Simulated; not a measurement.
# MnCO3: which magnetic order is lowest

Aim: find out whether MnCO3 carries moments, and which collinear order costs least.

Main program and level: unnamed code; PBE with U = 4 eV on Mn d; plane-wave spin-polarised DFT, collinear, PAW, self-consistent single point; PAW set soft_1.

In doubt: warnings of the run leave room for a lower electronic state (step 2), so energies may not be the lowest and differences between runs may mislead.

### 1. Starting point

It takes space group R3c (No. 161, trigonal). The conventional cell has a = 4.778 Å, b = 4.778 Å, c = 15.508 Å, α = 90.00°, β = 90.00°, γ = 120.00°. Nearest to Mn lie 6 O at 2.18 to 2.19 Å. Nearest to C lie 3 O at 1.29 Å. O has 1 C at 1.29 Å and 2 Mn at 2.18 to 2.19 Å nearest. Farther neighbours and most contacts between anions are not listed.

### 2. Start 1: ferro ++

A self-consistent run from these starting moments shows which magnetic state they lead to.

All moments start parallel, the simplest order.

Input file input.yaml:

```yaml
crystal:
  lattice:
    - [2.388897808, 1.3792307925, 5.1691778627]
    - [-2.388897808, 1.3792307925, 5.1691778627]
    - [0.0, -2.758461585, 5.1691778627]
  atoms:
    - { symbol: Mn, position: [0.98987628, 0.98987628, 0.98987628], spin: 4.5 }
    - { symbol: Mn, position: [0.48987628, 0.48987628, 0.48987628], spin: 4.5 }
    - { symbol: C, position: [0.74032121, 0.74032121, 0.74032121] }
    - { symbol: C, position: [0.24032121, 0.24032121, 0.24032121] }
    - { symbol: O, position: [0.24104395, 0.51014458, 0.96949969] }
    - { symbol: O, position: [0.96949969, 0.24104395, 0.51014458] }
    - { symbol: O, position: [0.51014458, 0.96949969, 0.24104395] }
    - { symbol: O, position: [0.46949969, 0.01014458, 0.74104395] }
    - { symbol: O, position: [0.01014458, 0.74104395, 0.46949969] }
    - { symbol: O, position: [0.74104395, 0.46949969, 0.01014458] }
magnetization:
  spin_polarized: true
kpoints:
  mp_grid: { grid: [6, 6, 6] }
hamiltonian:
  xc: pbe
  hubbard:
    sites: [{ species: Mn, l: d, u_eff: 4.0 }]
    projectors: ortho-atomic
  pseudopotentials: { kind: paw, paw: { folder: soft_1 } }
scf:
  occupations: { method: fermi_dirac, width: 0.05 }
checkpoint:
  write: ground.run
  compress: false
  write_wavefunctions: false
  write_every: 100000
```

Launch:

```console
> dft run input.yaml --threads 4 --pin off --max-ram 15360MiB --backend cpu --events-out ev --progress --plain --runs-dir out
```

Numbers of over 12 decimals in the logs are rounded to 6 here.

The program printed:

```text
Engine: dft, aarch64-unknown-linux-gnu
Pseudopotentials: kind: paw
Pseudopotential: Mn, paw, valence charge 15, recommended cutoff 420 eV (normal), soft_1/Mn.paw
Pseudopotential: C, paw, valence charge 4, recommended cutoff 420 eV (normal), soft_1/C.paw
Pseudopotential: O, paw, valence charge 6, recommended cutoff 420 eV (normal), soft_1/O.paw
Functional definition: PBE
  parameter kappa = 0.804
  parameter beta = 0.066725
  exchange = pbe_x(kappa = kappa, mu = beta*pi^2/3)
  correlation = pbe_c(beta = beta)
Crystal: 10 atoms, lattice volume = 102.190 Å³
Basis set: ecut = 420 eV, 1973 PW (Γ)
Bands: 52, of which v1, the nominal top of the filled ones, is band 37 counted from 1 (36 counted from 0)
Symmetry: 6 space group operations
Space group: R3c (ITA 161), of the structure as read, at distance tolerance 4.7e-5 Å
Magnetic group: BNS 161.69 (UNI 1299), of the structure as read, at distance tolerance 4.7e-5 Å
k-points: 32 of 216 (time reversal used)
Non-local potential: Mn, projectors of the file, l = 0: 3, l = 1: 2, l = 2: 3, l = 3: 1
Non-local potential: C, projectors of the file, l = 0: 2, l = 1: 2, l = 2: 1
Non-local potential: O, projectors of the file, l = 0: 2, l = 1: 2, l = 2: 1
PAW form: soft (Blöchl's): semilocal exchange-correlation on the pseudo side does not see the compensation charge
PAW one-centre angular grid: Mn, 590 points (default); XC on 64 Gauss nodes
PAW one-centre angular grid: C, 110 points (default); XC on 64 Gauss nodes
PAW one-centre angular grid: O, 110 points (default); XC on 64 Gauss nodes
Initial density: superposition of atomic densities (chi_scale 0.1, normalization cell, long waves kept (reshape's long-wave potential 0.03 eV rms))
Starting moments: Σ|m| = 9 μB on 2 of 10 sites
Initial wavefunctions: pseudopotential atomic-orbital guess
Functional: x = pbe(κ = 0.804, μ = 0.219515), c = pbe(β = 0.066725)
SCF iter   1: F=—  HF=-11715.983223 eV  |F-HF|=—  |Δ(HF+E_count)|=         —  Δρ=3.10e-1 (↑1.16e-1 ↓3.10e-1)  dr2=2.07e2  dr2_m=9.71e0  M=5.396 μB ∫|m|=5.422 μB  β_m=0.30  ethr=3.10e-3  ⟨swp⟩=6.4  Hψ=12654  notcnv=0  defer=3
preconditioner: auto → Kerker (q_TF=auto, 2.585 Å⁻¹)  [metal: Δε(μ)=0.019 eV  Ē_g=14.237 eV  σ=0.050 eV  W_gap=0.09  n_scr=28 (ndim 8)  ℏωp=28.0 eV  f_vac=0.000  D(μ)=11.86/eV (n_scr^D=180)]
spin=Collinear: Kerker preconditioning applied to the charge; magnetization (m = ρ↑ − ρ↓) channel mixes plain (no charge-response kernel on spin).
SCF iter   2: F=—  HF=-11703.863811 eV  |F-HF|=—  |Δ(HF+E_count)|=    1.21e1  Δρ=8.19e-2 (↑7.47e-2 ↓8.19e-2)  dr2=1.08e1  dr2_m=2.42e0  M=10.000 μB ∫|m|=10.000 μB  β_m=1.00  ethr=3.10e-3  ⟨swp⟩=3.8  Hψ=8231  notcnv=0  defer=347
preconditioner: auto → Resta (q_TF=auto, 2.585 Å⁻¹)  ε∞=4.4  [insulator: Δε(μ)=2.728 eV  Ē_g=15.280 eV  σ=0.050 eV  W_gap=1.00  n_scr=28 (ndim 8)  ℏωp=28.0 eV  f_vac=0.000  D(μ)=0.00/eV (n_scr^D=0)  ε∞_Penn≈4.4]
spin=Collinear: Resta preconditioning applied to the charge; magnetization (m = ρ↑ − ρ↓) channel mixes plain (no charge-response kernel on spin).
SCF iter   3: F=—  HF=-11701.547469 eV  |F-HF|=—  |Δ(HF+E_count)|=    2.32e0  Δρ=3.29e-2 (↑3.29e-2 ↓3.12e-2)  dr2=3.21e0  dr2_m=1.91e-2  M=10.000 μB ∫|m|=10.001 μB  β_m=1.00  ethr=3.10e-3  ⟨swp⟩=2.3  Hψ=6421  notcnv=0  defer=367
SCF iter   4: F=—  HF=-11701.648377 eV  |F-HF|=—  |Δ(HF+E_count)|=   1.01e-1  Δρ=1.64e-2 (↑1.64e-2 ↓1.41e-2)  dr2=6.42e-1  dr2_m=9.21e-3  M=10.000 μB ∫|m|=10.002 μB  β_m=0.30  ethr=3.10e-3  ⟨swp⟩=2.1  Hψ=6136  notcnv=0  defer=365
Mixer restart at iter 4: flushing history
spin-set hold released at iteration 4 (site moments contracting): the magnetisation degrees of freedom join the quasi-Newton model from the next iteration; the mixer history was flushed
SCF iter   5: F=—  HF=-11701.980322 eV  |F-HF|=—  |Δ(HF+E_count)|=   3.32e-1  Δρ=1.03e-2 (↑1.03e-2 ↓8.91e-3)  dr2=2.75e-1  dr2_m=3.44e-3  M=10.000 μB ∫|m|=10.002 μB  β_m=0.60  ethr=8.68e-4  ⟨swp⟩=2.5  Hψ=4149  notcnv=0  defer=365
SCF iter   6: F=—  HF=-11702.399997 eV  |F-HF|=—  |Δ(HF+E_count)|=   4.20e-1  Δρ=3.81e-3 (↑3.81e-3 ↓3.16e-3)  dr2=3.27e-2  dr2_m=6.82e-4  M=10.000 μB ∫|m|=10.003 μB  β_m=0.61  ethr=3.72e-4  ⟨swp⟩=2.5  Hψ=6647  notcnv=0  defer=365
SCF iter   7: F=—  HF=-11702.411426 eV  |F-HF|=—  |Δ(HF+E_count)|=   1.14e-2  Δρ=1.18e-3 (↑1.18e-3 ↓1.05e-3)  dr2=4.01e-3  dr2_m=1.30e-4  M=10.000 μB ∫|m|=10.004 μB  β_m=0.81  ethr=4.42e-5  ⟨swp⟩=2.1  Hψ=5267  notcnv=0  defer=365
SCF iter   8: F=—  HF=-11702.414546 eV  |F-HF|=—  |Δ(HF+E_count)|=   3.12e-3  Δρ=2.26e-4 (↑2.22e-4 ↓2.26e-4)  dr2=2.00e-4  dr2_m=5.63e-6  M=10.000 μB ∫|m|=10.004 μB  β_m=0.90  ethr=5.42e-6  ⟨swp⟩=2.0  Hψ=4838  notcnv=0  defer=365
SCF iter   9: F=—  HF=-11702.414805 eV  |F-HF|=—  |Δ(HF+E_count)|=   2.59e-4  Δρ=1.57e-4 (↑1.57e-4 ↓1.00e-4)  dr2=5.37e-5  dr2_m=1.85e-6  M=10.000 μB ∫|m|=10.004 μB  β_m=0.87  ethr=2.70e-7  ⟨swp⟩=2.0  Hψ=5314  notcnv=0  defer=365
SCF iter  10: F=—  HF=-11702.414816 eV  |F-HF|=—  |Δ(HF+E_count)|=   1.07e-5  Δρ=5.85e-5 (↑5.85e-5 ↓4.26e-5)  dr2=4.26e-6  dr2_m=9.67e-7  M=10.000 μB ∫|m|=10.004 μB  β_m=0.78  ethr=7.25e-8  ⟨swp⟩=2.0  Hψ=5428  notcnv=0  defer=365
SCF iter  11: F=—  HF=-11702.414817 eV  |F-HF|=—  |Δ(HF+E_count)|=   7.22e-7  Δρ=1.87e-5 (↑1.87e-5 ↓1.26e-5)  dr2=2.73e-7  dr2_m=1.34e-7  M=10.000 μB ∫|m|=10.004 μB  β_m=0.89  ethr=5.76e-9  ⟨swp⟩=2.0  Hψ=5092  notcnv=0  defer=365
SCF iter  12: F=-11702.414817 eV  HF=-11702.414817 eV  |F-HF|=1.91e-8  |Δ(HF+E_count)|=   3.88e-7  Δρ=2.63e-6 (↑2.55e-6 ↓2.63e-6)  dr2=2.22e-8  dr2_m=2.27e-10  M=10.000 μB ∫|m|=10.004 μB  ethr=1.35e-10  ⟨swp⟩=3.0  Hψ=7168  notcnv=0
SCF 1 converged in 12 iterations: F = -11702.414817 eV  dr2 = 2.22e-8
  greatest PAW one-centre occupation: 1.001 electrons in one spin orbital (limit 2), on the Mn atom at site 1 (counted from 0), in its partial waves of l = 1
WARN: an SCF from antiferromagnetic starting moments (-4.68, 4.68, 0.00, 0.00, 0.00, 0.00, 0.00, 0.00, 0.00, 0.00 Bohr magnetons, atom by atom) was not made, by what the run has read of turns of its moments that order reads lower: the deck asks for what bars it, or types moments that do (magnetization.spin_polarized, in the input reference, names some of the keys), or the run goes by scf.lower_state_search: light, the default, which as a rule tries one only behind a close that has lost an order of both signs, or on which an open d or half-filled 4f shell of a PAW file has lost a moment that was set nearer to Hund's than to what is left; [rest of the remark cut]
SCF converged after 12 iterations
Magnetization: 10.0000 μB (42.0000 up, 32.0000 down)
Absolute magnetization: 10.0036 μB (∫|ρ↑−ρ↓|, with the PAW one-centre terms)
Spin contamination: 0.0107 ħ² per cell (⟨S²⟩ above its minimum at these occupations)
Per-site moments (μB) at R_I (Å): [(4.277357, 0.901071), (4.277357, 0.901071), (0.015952, 0.532765), (0.015952, 0.532765), (0.028778, 0.532765), (0.028778, 0.532765), (0.028778, 0.532765), (0.028778, 0.532765), (0.028778, 0.532765), (0.028778, 0.532765)]
Free energy (F): -11702.414817 eV
Harris-Foulkes:  -11702.414817 eV  (|F-HF|=1.91e-8)
Internal energy: -11702.414817 eV  (E = F + TS)
E sigma→0 (E₀):  -11702.414817 eV
Fermi energy:    9.397841 eV
--- Per-component energies (eV) ---
  E_band       = -775.565042
  E_kinetic    = 1816.062656
  E_local      = -7460.243863  (includes V_loc(G=0)·N_el)
  E_nonlocal   = 1305.776868
  E_hartree    = 2755.400325
  E_xc         = -732.001573
  E_vxc        = -929.666854  (∫ρ·V_xc dr)
  E_hubbard    = 0.906900  (on-site DFT+U / exact-exchange correction)
  E_vhub       = -18.974186  (the Hubbard potential's part of the band-sum identity)
  E_paw        = -3848.076091  (= ΣΔE_a)
  E_vpaw       = -999.328830  (= ΣTr[D̂ρ^β])
  E_aug_tail   = 0.004893  (compensation charges beyond the density's cutoff)
  E_ewald      = -5540.244932
  E_smearing   = -0.000000  (= −TS)
  E_closure    = 0.000000  (closes the sum)
  Σ components = -11702.414817   (vs F -11702.414817, Δ=0.00e0)
Occupation matrices written to <dir>
```

Wall time 13 s (4 threads of Arm Neoverse V1, shared host); peak memory 0.58 GiB; 49 s of CPU time.

The column dr2 measures how far the density is from self-consistency, as an energy; F and HF (Harris–Foulkes) agree once it is small.

Site moment by atom:

| atom | site moment (μB) |
| --- | --- |
| Mn1 | 4.28 |
| Mn2 | 4.28 |
| C3 | 0.02 |
| C4 | 0.02 |
| O5 | 0.03 |
| O6 | 0.03 |
| O7 | 0.03 |
| O8 | 0.03 |
| O9 | 0.03 |
| O10 | 0.03 |

The run ends ferromagnetic, with moments up to 4.28 μB.

### 3. Order 2, typed as antiferro +−

Now an order with opposed moments, at the same cutoff and smearing.

To compare like with like, the orbital state of the lowest run so far is carried over.

input.yaml: that of step 2 with these lines changed.

```diff
@@ -7,3 +7,3 @@
     - { symbol: Mn, position: [0.98987628, 0.98987628, 0.98987628], spin: 4.5 }
-    - { symbol: Mn, position: [0.48987628, 0.48987628, 0.48987628], spin: 4.5 }
+    - { symbol: Mn, position: [0.48987628, 0.48987628, 0.48987628], spin: -4.5 }
     - { symbol: C, position: [0.74032121, 0.74032121, 0.74032121] }
@@ -23,3 +23,34 @@
   hubbard:
-    sites: [{ species: Mn, l: d, u_eff: 4.0 }]
+    occupation_matrices:
+      a0_more:
+        matrix:
+          - [0.9976, 0.0, 0.0, 0.0, 0.0]
+          - [0.0, 0.9939, 0.0, -0.0034, -0.0002]
+          - [0.0, 0.0, 0.9939, -0.0002, 0.0034]
+          - [0.0, -0.0034, -0.0002, 0.9952, 0.0]
+          - [0.0, -0.0002, 0.0034, 0.0, 0.9952]
+      a0_less:
+        matrix:
+          - [0.0217, 0.0, 0.0, 0.0, 0.0]
+          - [0.0, 0.0621, 0.0, 0.0254, -0.0192]
+          - [0.0, 0.0, 0.0621, -0.0192, -0.0254]
+          - [0.0, 0.0254, -0.0192, 0.0367, 0.0]
+          - [0.0, -0.0192, -0.0254, 0.0, 0.0367]
+      a1_more:
+        matrix:
+          - [0.9976, 0.0, 0.0, 0.0, 0.0]
+          - [0.0, 0.9939, 0.0, 0.0034, -0.0002]
+          - [0.0, 0.0, 0.9939, -0.0002, -0.0034]
+          - [0.0, 0.0034, -0.0002, 0.9952, 0.0]
+          - [0.0, -0.0002, -0.0034, 0.0, 0.9952]
+      a1_less:
+        matrix:
+          - [0.0217, 0.0, 0.0, 0.0, 0.0]
+          - [0.0, 0.0621, 0.0, -0.0254, -0.0192]
+          - [0.0, 0.0, 0.0621, -0.0192, 0.0254]
+          - [0.0, -0.0254, -0.0192, 0.0367, 0.0]
+          - [0.0, -0.0192, 0.0254, 0.0, 0.0367]
+    sites:
+      - { site: 0, l: d, u_eff: 4.0, starting_ns: [{ spin: up, occupation_matrix: a0_more }, { spin: down, occupation_matrix: a0_less }] }
+      - { site: 1, l: d, u_eff: 4.0, starting_ns: [{ spin: up, occupation_matrix: a1_less }, { spin: down, occupation_matrix: a1_more }] }
     projectors: ortho-atomic
@@ -28,2 +59,3 @@
   occupations: { method: fermi_dirac, width: 0.05 }
+  lower_state_search: "off"
 checkpoint:
```

The program printed:

```text
[...]
Crystal: 10 atoms, lattice volume = 102.190 Å³
Basis set: ecut = 420 eV, 1973 PW (Γ)
Bands: 52, of which v1, the nominal top of the filled ones, is band 37 counted from 1 (36 counted from 0)
Symmetry: 3 space group operations
[...]
k-points: 40 of 216 (time reversal used)
[...]
Starting moments: Σ|m| = 9 μB on 2 of 10 sites
Starting magnetic order: altermagnet, g-wave, bulk spin-momentum locking; spin-degenerate planes through Γ normal to [0 1 -1], [1 -1 0], [1 0 -1] of the run's lattice
[...]
SCF iter   1: F=—  HF=-11715.958766 eV  |F-HF|=—  |Δ(HF+E_count)|=         —  Δρ=2.13e-1 (↑2.13e-1 ↓2.13e-1)  dr2=1.78e2  dr2_m=6.93e0  M=0.000 μB ∫|m|=5.319 μB  β_m=0.30  ethr=3.10e-3  ⟨swp⟩=6.4  Hψ=15441  notcnv=0  defer=117
[...]
SCF iter  12: F=-11702.442089 eV  HF=-11702.442089 eV  |F-HF|=2.03e-8  |Δ(HF+E_count)|=   3.26e-7  Δρ=2.24e-6 (↑2.24e-6 ↓2.24e-6)  dr2=1.51e-8  dr2_m=3.32e-10  M=0.000 μB ∫|m|=9.728 μB  ethr=1.35e-10  ⟨swp⟩=3.0  Hψ=8896  notcnv=0
SCF 1 converged in 12 iterations: F = -11702.442089 eV  dr2 = 1.51e-8
[...]
SCF converged after 12 iterations
Magnetization: 0.0000 μB (37.0000 up, 37.0000 down)
Absolute magnetization: 9.7320 μB (∫|ρ↑−ρ↓|, with the PAW one-centre terms)
[...]
Per-site moments (μB) at R_I (Å): [(4.268985, 0.901071), (-4.268985, 0.901071), (5.527934031720462e-5, 0.532765), (-5.527364634860096e-5, 0.532765), (0.000104082, 0.532765), (0.000104082, 0.532765), (0.000104082, 0.532765), (-0.000104083, 0.532765), (-0.000104083, 0.532765), (-0.000104083, 0.532765)]
Free energy (F): -11702.442089 eV
[...]
Internal energy: -11702.442089 eV  (E = F + TS)
E sigma→0 (E₀):  -11702.442089 eV
Fermi energy:    9.212158 eV
[...]
--- Specified on-site occupations, and those of the state reported ---
  electrons in the specified blocks: 10.3902 specified, 10.4029 found
  site 1 (l=d) ↑: largest change of an orbital's occupation 0.0026; electrons 0.2193 specified, 0.2254 found; spectral distance 0.0027
  site 0 (l=d) ↓: largest change of an orbital's occupation 0.0026; electrons 0.2193 specified, 0.2254 found; spectral distance 0.0027
[...]
Occupation matrices written to <dir>
```

Run time: 16 s. Hardware: 4 threads; peak memory 0.65 GiB.

Site moment by atom:

| atom | site moment (μB) |
| --- | --- |
| Mn1 | 4.27 |
| Mn2 | -4.27 |
| C3 | 0.00 |
| C4 | 0.00 |
| O5 | 0.00 |
| O6 | 0.00 |
| O7 | 0.00 |
| O8 | 0.00 |
| O9 | 0.00 |
| O10 | 0.00 |

The run ends antiferromagnetic, with moments up to 4.27 μB, 2.73 meV an atom below the first run in free energy.

### 4. Start 3: ferro ++

A self-consistent run from these starting moments shows which magnetic state they lead to.

The same order again, its shells started from the orbital state of the lowest run.

Input file input.yaml:

```yaml
crystal:
  lattice:
    - [2.388897808, 1.3792307925, 5.1691778627]
    - [-2.388897808, 1.3792307925, 5.1691778627]
    - [0.0, -2.758461585, 5.1691778627]
  atoms:
    - { symbol: Mn, position: [0.98987628, 0.98987628, 0.98987628], spin: 4.5 }
    - { symbol: Mn, position: [0.48987628, 0.48987628, 0.48987628], spin: 4.5 }
    - { symbol: C, position: [0.74032121, 0.74032121, 0.74032121] }
    - { symbol: C, position: [0.24032121, 0.24032121, 0.24032121] }
    - { symbol: O, position: [0.24104395, 0.51014458, 0.96949969] }
    - { symbol: O, position: [0.96949969, 0.24104395, 0.51014458] }
    - { symbol: O, position: [0.51014458, 0.96949969, 0.24104395] }
    - { symbol: O, position: [0.46949969, 0.01014458, 0.74104395] }
    - { symbol: O, position: [0.01014458, 0.74104395, 0.46949969] }
    - { symbol: O, position: [0.74104395, 0.46949969, 0.01014458] }
magnetization:
  spin_polarized: true
kpoints:
  mp_grid: { grid: [6, 6, 6] }
hamiltonian:
  xc: pbe
  hubbard:
    occupation_matrices:
      a0_more:
        matrix:
          - [0.9975, 0.0, 0.0, 0.0, 0.0]
          - [0.0, 0.9938, 0.0, -0.0035, 0.0]
          - [0.0, 0.0, 0.9938, 0.0, 0.0035]
          - [0.0, -0.0035, 0.0, 0.995, 0.0]
          - [0.0, 0.0, 0.0035, 0.0, 0.995]
      a0_less:
        matrix:
          - [0.0227, 0.0, 0.0, 0.0, 0.0]
          - [0.0, 0.0629, 0.0, 0.0248, -0.0203]
          - [0.0, 0.0, 0.0629, -0.0203, -0.0248]
          - [0.0, 0.0248, -0.0203, 0.0385, 0.0]
          - [0.0, -0.0203, -0.0248, 0.0, 0.0385]
      a1_more:
        matrix:
          - [0.9975, 0.0, 0.0, 0.0, 0.0]
          - [0.0, 0.9938, 0.0, 0.0035, 0.0]
          - [0.0, 0.0, 0.9938, 0.0, -0.0035]
          - [0.0, 0.0035, 0.0, 0.995, 0.0]
          - [0.0, 0.0, -0.0035, 0.0, 0.995]
      a1_less:
        matrix:
          - [0.0227, 0.0, 0.0, 0.0, 0.0]
          - [0.0, 0.0629, 0.0, -0.0248, -0.0203]
          - [0.0, 0.0, 0.0629, -0.0203, 0.0248]
          - [0.0, -0.0248, -0.0203, 0.0385, 0.0]
          - [0.0, -0.0203, 0.0248, 0.0, 0.0385]
    sites:
      - { site: 0, l: d, u_eff: 4.0, starting_ns: [{ spin: up, occupation_matrix: a0_more }, { spin: down, occupation_matrix: a0_less }] }
      - { site: 1, l: d, u_eff: 4.0, starting_ns: [{ spin: up, occupation_matrix: a1_more }, { spin: down, occupation_matrix: a1_less }] }
    projectors: ortho-atomic
  pseudopotentials: { kind: paw, paw: { folder: soft_1 } }
scf:
  occupations: { method: fermi_dirac, width: 0.05 }
  lower_state_search: "off"
checkpoint:
  write: ground.run
  compress: false
  write_wavefunctions: false
  write_every: 100000
```

The program printed:

```text
[...]
Crystal: 10 atoms, lattice volume = 102.190 Å³
Basis set: ecut = 420 eV, 1973 PW (Γ)
Bands: 52, of which v1, the nominal top of the filled ones, is band 37 counted from 1 (36 counted from 0)
[... 1 set-up line as in the run before ...]
[...]
k-points: 32 of 216 (time reversal used)
[...]
Starting moments: Σ|m| = 9 μB on 2 of 10 sites
[...]
Free energy (F): -11702.414817 eV
[...]
Internal energy: -11702.414817 eV  (E = F + TS)
E sigma→0 (E₀):  -11702.414817 eV
Fermi energy:    9.397824 eV
[...]
--- Specified on-site occupations, and those of the state reported ---
  electrons in the specified blocks: 10.4012 specified, 10.3940 found
[...]
Occupation matrices written to <dir>
[key lines of the parts left out:]
SCF converged after 12 iterations
Magnetization: 10.0000 μB (42.0000 up, 32.0000 down)
```

Elapsed: 13 s, on 4 threads; peak memory 0.57 GiB; 49 s of CPU time.

Site moment by atom:

| atom | site moment (μB) |
| --- | --- |
| Mn1 | 4.28 |
| Mn2 | 4.28 |
| C3 | 0.02 |
| C4 | 0.02 |
| O5 | 0.03 |
| O6 | 0.03 |
| O7 | 0.03 |
| O8 | 0.03 |
| O9 | 0.03 |
| O10 | 0.03 |

The run ends ferromagnetic, with moments up to 4.28 μB.

It ends on the same state as the earlier run of this order.

### 5. The states side by side

Lowest of the starts tried; no proof of the ground state. Ranking, by row:

| typed order | final state | order kept | energy over the lowest (meV an atom) | energy (meV a magnetic atom) | largest moment (μB) | net moment (μB a cell) | atoms |
| --- | --- | --- | --- | --- | --- | --- | --- |
| antiferro +- | antiferromagnetic | yes | 0 | 0 | 4.269 | 0 | 10 |
| ferro ++ | ferromagnetic | yes | 2.727 | 13.64 | 4.277 | 10 | 10 |

### 6. Summary of results

| Quantity | Value |
| --- | --- |
| lowest state found | antiferromagnetic (typed antiferro +−) |
| largest site moment in that state | 4.27 μB |
| net moment a cell in that state | 0 μB |
| next state | ferromagnetic, 13.6 meV a magnetic atom higher |

In words: Of the runs that finished, the antiferromagnetic state from the start «antiferro +−» lies lowest, with moments up to 4.27 μB, 14 meV a magnetic atom below the next, a ferromagnetic state. The moments on Mn change by no more than 1 % between the orders, so they keep their size.

Caveats: Only 2 distinct end states were reached, which is no proof of the ground state: further patterns and wavevectors are not in the ranking. The cell is a computed entry of a database, at its computed volume; whether it is the phase that this substance takes at low temperature was not checked, so the results belong to this structure alone. The program's own search for lower states was off in the run that this rests on.

[Logs and program files are shortened in this print: banners, set-up blocks, solver, clock and traceback lines can be left out without a mark of their own.]

[Logs are printed without paths, hosts, clocks, repeated set-up lines and the standing remarks that a program may print on its own settings, such as how far it seeks lower states.]

[Hosts, paths, dates, database ids (printed as entryN), source tags and the programs' standing remarks are cut or masked in the printed files.]

[Where a cell is said to come from a database of computed structures, the database is the Materials Project.]
